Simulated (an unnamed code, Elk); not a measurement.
# InF (model structure): what the settings do to the optical spectrum

Aim: to see which settings the spectrum of InF (model structure) depends on. The structure is a model built here, which may or may not match a known phase. It was built so: All Cl replaced by F and Tl replaced by In in the Pm-3m structure of TlCl. The cell is first relaxed with the unnamed code.

Method: DFT, PBE, all-electron APW+lo, Dirac cores, scalar-relativistic bands, independent-particle optical response without local fields, in Elk 11.2.3 (patched build).

This is a report of a sequence of runs, with most program output left out.

### 1. The structure

The structure is cubic, space group Pm-3m (No. 221). The conventional cell has a = 3.163 Å, b = 3.163 Å, c = 3.163 Å, α = 90.00°, β = 90.00°, γ = 90.00°. In has 8 F at 2.74 Å nearest. Nearest to F lie 8 In at 2.74 Å. All Cl replaced by F and Tl replaced by In in the Pm-3m structure of TlCl. Farther neighbours and most contacts between anions are not listed.

### 2. Relaxation

The structure was built or cut out here, so it is relaxed before any spectrum is computed.

This step: DFT, PBE, plane-wave PAW, default files, scalar-relativistic, relaxation (unnamed code).

The input, input.yaml:

```yaml
crystal:
  lattice:
    - [3.16343806, 0.0, 0.0]
    - [0.0, 3.16343806, 0.0]
    - [0.0, 0.0, 3.16343806]
  atoms:
    - { symbol: In, position: [0.0, 0.0, 0.0] }
    - { symbol: F, position: [0.5, 0.5, 0.5] }
kpoints:
  mp_grid: { grid: [7, 7, 7] }
scf:
  occupations: { method: fermi_dirac, width: 0.05 }
hamiltonian:
  xc: pbe
output:
  forces: true
  stress: true
relax:
  f_tol: 0.02
  max_steps: 50
  cell: {}
```

Started as:

```sh
dft run input.yaml --threads 2 --pin off --max-ram 5120MiB --backend cpu --events-out ev --progress --plain --runs-dir out
```

The job ended after 3.5 s (2 threads of Intel Xeon Platinum 8488C (Sapphire Rapids), shared host; peak memory 0.35 GiB).

Step by step:

```
step  energy less that of the first step (eV)  largest force component (eV/Å)  pressure (GPa)  volume (Å³)
   1                                   0.0000                          0.0000           11.49        31.66
   2                                  -0.1539                          0.0000            0.59        36.52
   3                                  -0.1538                          0.0000            0.09        36.82
   4                                  -0.1537                          0.0000            0.00        36.88
  5*                                  -0.1870                          0.0000            1.39        36.88
   6                                  -0.1894                          0.0000            0.37        37.74
   7                                  -0.1886                          0.0000           -0.03        38.12
  8*                                  -0.1921                          0.0000           -0.01        38.12
```

Relaxation steps marked * repeat the geometry before them on a plane-wave basis chosen anew for their cell, so energy and pressure can jump there.

Forces are held to the 48 operations that the run works with; a distortion that breaks them can't arise in this run.

```
conventional cell, symmetrised  before  after   change
                         a (Å)   3.163  3.365   +6.4 %
                         b (Å)   3.163  3.365   +6.4 %
                         c (Å)   3.163  3.365   +6.4 %
              volume (Å³/atom)   15.83  19.06  +20.4 %
```

Final coordinates:

```
In F
1.0
     3.36540    0.00000    0.00000
     0.00000    3.36540    0.00000
     0.00000    0.00000    3.36540
In F
1 1
Direct
  0.00000 0.00000 0.00000
  0.50000 0.50000 0.50000
```

The relaxation ends with a pressure of -0.01 GPa.

### 3. Ground state

The self-consistent density comes first; it also tells whether there is a gap, which decides the occupations and the need for a Drude term.

This step: DFT, PBE, all-electron APW+lo, Dirac cores, scalar-relativistic bands, ground state (Elk 11.2.3 (patched build)).

The input, elk.in:

```
tasks
  0
  120

xctype
  20

nempty
  14

lorbcnd
  .true.

rgkmax
  7.0

swidth
  0.0018375

maxscl
  100

epsengy
  1e-05

sppath
  './'

avec
  6.359683738378 0.000000000000 0.000000000000
  0.000000000000 6.359683738378 0.000000000000
  0.000000000000 0.000000000000 6.359683738378

atoms
  2
  'In.in'
  1
  1.000000000000 1.000000000000 0.000000000000   0.000 0.000 0.000
  'F.in'
  1
  0.500000000000 0.500000000000 0.500000000000   0.000 0.000 0.000

ngridk
  7 7 7

vkloff
  0.0500 0.1500 0.2500
```

Started as:

```sh
OMP_NUM_THREADS=2 elk
```

Read-outs, printed or worked out from the files:

| Property | Result |
| --- | --- |
| total energy | -5983 Ha |
| Fermi energy | 3.209 eV |
| DOS at the Fermi level | 0.03967 states/eV/cell |

There are states at the Fermi level within the smearing, so the occupations stay smeared and the carriers get a Drude term.

### 4. Independent particles

The spectrum is a sum over vertical transitions between filled and empty bands at the fixed density, so many empty bands are needed.

This step: DFT, PBE, all-electron APW+lo, Dirac cores, scalar-relativistic bands, independent-particle optical response without local fields (Elk 11.2.3 (patched build)).

Changes to elk.in since step 3:

```diff
@@ -1,4 +1,9 @@
 tasks
-  0
-  120
+  121
+
+optcomp
+  1 1
+
+intraband
+  .true.
 
@@ -17,9 +22,7 @@
 swidth
-  0.0018375
+  0.0073499
 
-maxscl
-  100
-
-epsengy
-  1e-05
+wplot
+  400 100 0
+  0.0 0.73499
```

Started as:

```sh
OMP_NUM_THREADS=2 elk
```

Numbers from this step:

| Item | Value |
| --- | --- |
| centre of weight of the strongest loss peak in the window | 10.90 eV |
| Drude plasma energy, first axis | 1.840 eV |

Sum at mesh points, not converged in k. The Im ε, E ∥ x by photon energy; read off at these points:

photon energy (eV), Im ε, E ∥ x and a bar:
```
      1.0        1.0 ##
      2.0        3.4 ########
      3.0        7.5 ###################
      3.7       11.7 ##############################
      4.0        7.6 ###################
      5.0        5.3 #############
      6.0        3.5 ########
      7.0        2.8 #######
      8.0        1.8 ####
      9.0        1.6 ###
     10.0        1.0 ##
     11.0        0.6 
     12.0        0.5 
     13.0        0.5 
     14.0        0.6 #
     15.0        0.9 #
     16.0        0.8 #
     17.0        0.7 #
     18.0        0.7 #
     19.0        0.4
```

The Im ε, E ∥ x has a distinct peak at 3.65 eV. 

### 5. Broadening, 0.5 eV

In Elk the same width broadens the lines, damps the carriers and smears the Fermi surface, so the Drude weight can move with it.

Changes to elk.in since step 4:

```diff
@@ -22,3 +22,3 @@
 swidth
-  0.0073499
+  0.0183747
```

Started as:

```sh
OMP_NUM_THREADS=2 elk
```

Numbers from this step:

- centre of weight of the strongest loss peak in the window: 10.97 eV
- Drude plasma energy, first axis: 2.821 eV

The runs together. Im ε against photon energy; read off at these points:

```
photon energy (eV)  base run  broadening, 0.5 eV
               1.0     0.962                3.89
               2.0      3.43                3.88
               3.0      7.55                7.02
               3.6      11.8                8.37
               3.7      11.7                8.30
               4.0      7.59                7.36
               5.0      5.32                5.38
               6.0      3.53                3.83
               7.0      2.84                2.82
               8.0      1.83                1.97
               9.0      1.59                1.50
              10.0     0.982                1.02
              11.0     0.558               0.707
              12.0     0.536               0.612
              13.0     0.511               0.584
              14.0     0.614               0.670
              15.0     0.888               0.812
              16.0     0.808               0.812
              17.0     0.701               0.744
              18.0     0.666               0.629
              19.0     0.391               0.462
```

The Drude plasma energy along the first axis goes from 1.84 to 2.82 eV and the centre of weight of the strongest loss peak goes from 10.9 to 11.0 eV.

### 6. One more variant

In this try the input is made faulty on purpose, to show what that does.

Changes to elk.in since step 5:

```diff
@@ -22,3 +22,3 @@
 swidth
-  0.0183747
+  0.0073499
 
@@ -27,2 +27,5 @@
   0.0 0.73499
+
+scissor
+  0.055124
```

Started as:

```sh
OMP_NUM_THREADS=2 elk
```

The run finished. A setting was moved off its sound value on purpose, so it serves as a test and not as the result.

The fault put into the input: a scissors shift on a metal.

The base run's input doesn't have this fault.

The Drude plasma energy along the first axis goes from 1.84 to 1.15 eV.

The runs together. Table of Im ε by photon energy; read off at these points:

```
photon energy (eV)  sound run  this run
               1.0      0.962     0.329
               2.0       3.43     0.247
               3.0       7.55     0.865
               3.7       11.7      5.12
               4.0       7.59      6.87
               5.0       5.32      10.9
               5.2       5.33      11.7
               6.0       3.53      6.74
               7.0       2.84      5.71
               8.0       1.83      2.92
               9.0       1.59      2.73
              10.0      0.982      1.36
              11.0      0.558      1.20
              12.0      0.536     0.771
              13.0      0.511     0.616
              14.0      0.614     0.468
              15.0      0.888     0.641
              16.0      0.808     0.755
              17.0      0.701     0.749
              18.0      0.666      1.03
              19.0      0.391     0.717
```

### 7. Outcome

```
Drude plasma energy, first axis                                       : 1.84 eV
centre of weight of the strongest loss peak in the window, first axis : 10.9 eV
```

The Drude plasma energy along the first axis moves in “broadening, 0.5 eV” (+53 %). Along x the bare Drude plasma energy is 1.8 eV; Re ε first rises through zero at 0.62 eV, far lower, because interband transitions screen the carriers. Im ε is 2.7 there, so the loss peak at that energy is weak. The carriers' damping of 0.2 eV is typed, not computed; at 0.8 eV the carriers give 85 % of Im ε along the first axis; the rest comes from the sum over bands, which at low energy also holds close bands and the noise of the mesh. Spin-orbit coupling is left out although heavy atoms are present. The cell grew by 20 % in the relaxation, which can come from the guessed start or, where layers or molecules are weakly bound, from the missing dispersion term; a larger cell lowers ε. In the base run the sum runs over mesh points 0.27 Å⁻¹ apart with no interpolation, so peaks are partly noise of the mesh, and the Drude plasma energy, a sum over the Fermi surface, isn't converged. Besides steps told in other documents, this task had 1 run with a known fault of program or setting; those not told in a step above aren't shown.

[Machine, clock and banner lines and Python warnings are left out of the logs.]

[Logs are printed without paths, hosts, clocks, repeated set-up lines and the standing remarks that a program may print on its own settings, such as how far it seeks lower states.]

[Hosts, paths, dates, database ids (printed as entryN), source tags and the programs' standing remarks are cut or masked in the printed files.]
